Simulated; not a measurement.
# PbTe: zone-boundary phonon frequencies at L from the elastic constants

## What is wanted

Models of heat conduction in PbTe, a thermoelectric material, need the frequencies at which the phonon branches end. Elastic constants are easier to obtain than a phonon spectrum, but they describe only long waves. This memo carries them to the zone boundary L of the rock-salt crystal, assuming that each (111) plane is coupled only to its two neighbours, and tests that assumption against a phonon calculation.

## The chain of planes

Along [111], planes of Pb and Te alternate at a spacing d. For a wave in this direction each plane moves rigidly, and the threefold axis separates longitudinal from transverse motion. Every atom is a centre of inversion, so the springs on its two sides are equal. In the harmonic approximation, with one spring K per primitive cell of the plane, a Pb plane obeys

M₁ ü = K(u₊ + u₋ − 2u),

where u₊ and u₋ are the displacements of the adjacent Te planes. The Te planes obey the same equation with M₂. Plane waves give

ω² = K(1/M₁ + 1/M₂) ± K√[(1/M₁ + 1/M₂)² − 4 sin²(qd)/(M₁M₂)].

At L, q = π/2d and one sublattice rests:

ω = √(2K/M₁) and ω = √(2K/M₂).

Pb, the heavier atom, moves in the lower mode. At the zone centre the sublattices move against each other, with

ω₀ = √(2K/μ), 1/μ = 1/M₁ + 1/M₂.

The elastic modulus fixes K. A uniform strain ε stretches each spring by εd, and the force Kεd acts on the area v/2d, where v is the cell volume. Hence

C = 2Kd²/v.

## Working

| quantity | symbol | value | unit | origin |
| --- | --- | --- | --- | --- |
| elastic constant C₁₁, ions relaxed, 0 K | C_11 | 136.6 | GPa | computed [1] |
| elastic constant C₁₂, ions relaxed, 0 K | C_12 | 5.317 | GPa | computed [1] |
| elastic constant C₄₄, ions relaxed, 0 K | C_44 | 15.62 | GPa | computed [1] |
| cubic lattice constant | a | 6.3811 | Å | computed [1] |
| mass of Pb | M_1 | 207.20 | u | tabulated atomic mass (natural abundance) |
| mass of Te | M_2 | 127.60 | u | tabulated atomic mass (natural abundance) |

[1] Computed: unnamed code, DFT LDA, scalar-relativistic, plane waves, PAW.

Constants: u = 1.6605×10⁻²⁷ kg; c = 2.9979×10⁸ m/s.

The settings of the underlying runs are these:

The runs behind the computed values (settings):

| task | program | k mesh | q mesh or supercell | cutoff | occupations | volume an atom (Å³) | gap on the mesh (eV) |
| --- | --- | --- | --- | --- | --- | --- | --- |
| elastic | unnamed code | 6×6×6 | none | 420 eV | gaussian 0.02 eV | 32.479 | 0.57 |
| phonons by linear response | unnamed code | 10×10×10 | 2×2×2 | 420 eV | fixed | 32.460 | 0.57 |

The geometry comes first:

d = a/(2√3) = 6.3811 Å/(2√3) = 1.842 Å

v = a³/4 = (6.3811 Å)³/4 = 64.96 Å³

**Longitudinal modes.** The modulus for this direction is

C_L = (C₁₁ + 2C₁₂ + 4C₄₄)/3 = (136.6 + 2 × 5.317 + 4 × 15.62)/3 GPa = 69.90 GPa.

With the density ρ = (M₁ + M₂)/v, it gives the initial slope of the acoustic branch:

v_L = √(C_L/ρ) = √[69.90×10⁹ × 64.96×10⁻³⁰ / ((207.20 + 127.60) × 1.6605×10⁻²⁷)] m/s = 2858 m/s.

The spring is

K_L = C_L v/(2d²) = 69.90×10⁹ × 64.96×10⁻³⁰ / [2 × (1.842×10⁻¹⁰)²] N/m = 66.91 N/m.

Dividing ω by 2πc, with c = 2.9979×10¹⁰ cm/s, gives wavenumbers. At L,

ν̃_LA = √[2 × 66.91/(207.20 × 1.6605×10⁻²⁷)] / (2π × 2.9979×10¹⁰) cm⁻¹ = 104.7 cm⁻¹

ν̃_LO = √[2 × 66.91/(127.60 × 1.6605×10⁻²⁷)] / (2π × 2.9979×10¹⁰) cm⁻¹ = 133.4 cm⁻¹.

At the zone centre,

ν̃₀ = √[2 × 66.91 × (1/207.20 + 1/127.60)/(1.6605×10⁻²⁷)] / (2π × 2.9979×10¹⁰) cm⁻¹ = 169.6 cm⁻¹.

**Lower transverse mode.** The shear modulus for this direction is (C₁₁ − C₁₂ + C₄₄)/3, so

K_T = [(136.6 − 5.317 + 15.62)/3] × 10⁹ × 64.96×10⁻³⁰ / [2 × (1.842×10⁻¹⁰)²] N/m = 46.88 N/m

ν̃_TA = √[2 × 46.88/(207.20 × 1.6605×10⁻²⁷)] / (2π × 2.9979×10¹⁰) cm⁻¹ = 87.64 cm⁻¹.

## Test against the phonon calculation

The reference is a linear-response calculation, also in the LDA, made directly at L:

All computed frequencies at L (computed: unnamed code, DFT LDA, scalar-relativistic, plane waves, PAW):

| mode | frequency (cm⁻¹) |
| --- | --- |
| 1 | 59.42 |
| 2 | 59.42 |
| 3 | 92.97 |
| 4 | 100.3 |
| 5 | 100.3 |
| 6 | 109.2 |

The threefold axis makes the transverse modes doublets, so the two single frequencies are longitudinal.

| quantity | model | reference value | unit | model less reference |
| --- | --- | --- | --- | --- |
| lower longitudinal mode at L, against the phonon calculation at that wavevector | 104.7 | 92.97 (a) | cm⁻¹ | +11.7 (+12.6 %) |
| upper longitudinal mode at L, against the phonon calculation at that wavevector | 133.4 | 109.2 (a) | cm⁻¹ | +24.2 (+22 %) |
| longitudinal optical mode at the zone centre (macroscopic field included), against the phonon calculation at that wavevector | 169.6 | 113.2 (a) | cm⁻¹ | +56.4 (+50 %) |
| lower transverse mode at L, against the phonon calculation at that wavevector | 87.64 | 59.42 (a) | cm⁻¹ | +28.2 (+47 %) |

(a) Full calculation, as in [1].

All four estimates are too high. The lower longitudinal mode is passable for a rough model; the lower transverse mode is not.

Better elastic constants could not repair the chain. Whatever the value of K, its longitudinal modes must satisfy

ω₀² = ω_LA² + ω_LO².

The computed zone-centre frequency, 113.2 cm⁻¹, is barely above the upper L frequency alone, 109.2 cm⁻¹. No single spring can fit these values.

The missing coupling can be identified by adding springs K₁₁ between successive Pb planes and K₂₂ between successive Te planes, with K₁₂ now joining unlike neighbours. At L, successive like planes move in antiphase; at the zone centre they move together. Therefore

M₁ω² = 2K₁₂ + 4K₁₁ and M₂ω² = 2K₁₂ + 4K₂₂ at L,

μω₀² = 2K₁₂ at the zone centre.

A uniform strain stretches the new springs by 2εd, so the elastic modulus measures

K = K₁₂ + 2(K₁₁ + K₂₂).

The L and zone-centre expressions combine to

ω_LA² + ω_LO² − ω₀² = 4K₁₁/M₁ + 4K₂₂/M₂.

The computed left side is clearly positive, which shows that the like-plane springs are positive on a mass-weighted average. Springs to the third plane would cancel from this difference, because they join unlike planes and enter both terms as K₁₂ does.

The effect is large. Since ω₀² is proportional to K₁₂, an estimate 50 % too high means that K₁₂ is less than half of K_L. More than half of the longitudinal stiffness therefore comes from beyond the neighbouring plane. With the lower longitudinal mode at L again assigned to Pb, the three computed longitudinal frequencies give, in round numbers, K₁₂ ≈ 30 N/m, K₁₁ ≈ 11 N/m and K₂₂ ≈ 8 N/m. Together these predict K ≈ 30 + 2 × (11 + 8) = 68 N/m, close to the 66.91 N/m obtained separately from the elastic constants. Second-plane springs thus account for nearly all of the longitudinal discrepancy. The overestimated transverse mode also calls for positive springs of longer range.

The full calculation shows that like atoms a distance a apart, at the ends of straight Pb–Te–Pb and Te–Pb–Te lines along the cube axes, are coupled more strongly than the closer like atoms. The pairs a distance a apart lie two (111) planes from each other, so they contribute to K₁₁ and K₂₂. Bonding through p orbitals, which point along these lines, is the usual interpretation.

## Answer and next step

From the elastic constants alone, the chain gives 104.7 and 133.4 cm⁻¹ for the longitudinal modes at L and 87.64 cm⁻¹ for the lower transverse pair. For design work, use the phonon values instead: 92.97, 109.2 and 59.42 cm⁻¹. They carry the error of the LDA and describe harmonic vibrations.

A better chain would include the like-plane springs found above and be tested against phonons computed at points between the zone centre and L. Inelastic neutron scattering along [111], at the operating temperature, would provide the experimental check.

## Range of validity

- **Wavelength and coupling:** The acoustic slope is sound for waves much longer than d, whatever the range of the springs. Towards L, PbTe needs at least second-plane coupling.
- **Temperature:** The formula describes small, harmonic vibrations, here with 0 K elastic constants. On heating, PbTe becomes strongly anharmonic, and temperature-dependent force constants take over.
- **Size:** The crystal must be many planes thick. In films of a few planes, surface springs and discrete standing waves replace the bulk branches.
- **Doping:** Free carriers screen the field of long longitudinal optical waves, and coupled plasmon–phonon modes replace ω₀. The short waves at L are much less affected. Heavy alloying breaks the regular sequence of masses and requires a disordered-lattice model.

Measured cost of this study's runs, whether or not they are used above (LDA, TePb, 2 atoms, cutoff 420 eV), on shared hosts:

| run | k-mesh | q-mesh | hardware | runs | wall time |
| --- | --- | --- | --- | --- | --- |
| cell relaxation | 10×10×10 | – | 1 × NVIDIA GB200 with 16 threads of Arm Neoverse V2 | 2 | 2.4 to 2.5 s each |
| DFPT phonons | 10×10×10 | 2×2×2 | 1 × NVIDIA GB200 with 16 threads of Arm Neoverse V2 | 1 | 8.5 s |
| cell relaxation | 6×6×6 | – | 2 threads of Intel Xeon at 2.30GHz | 1 | 3.9 s |
| elastic constants | 6×6×6 | – | 2 threads of Intel Xeon at 2.30GHz | 1 | 5.6 s |

[Starting structures of one or more of these runs were taken from the Crystallography Open Database.]
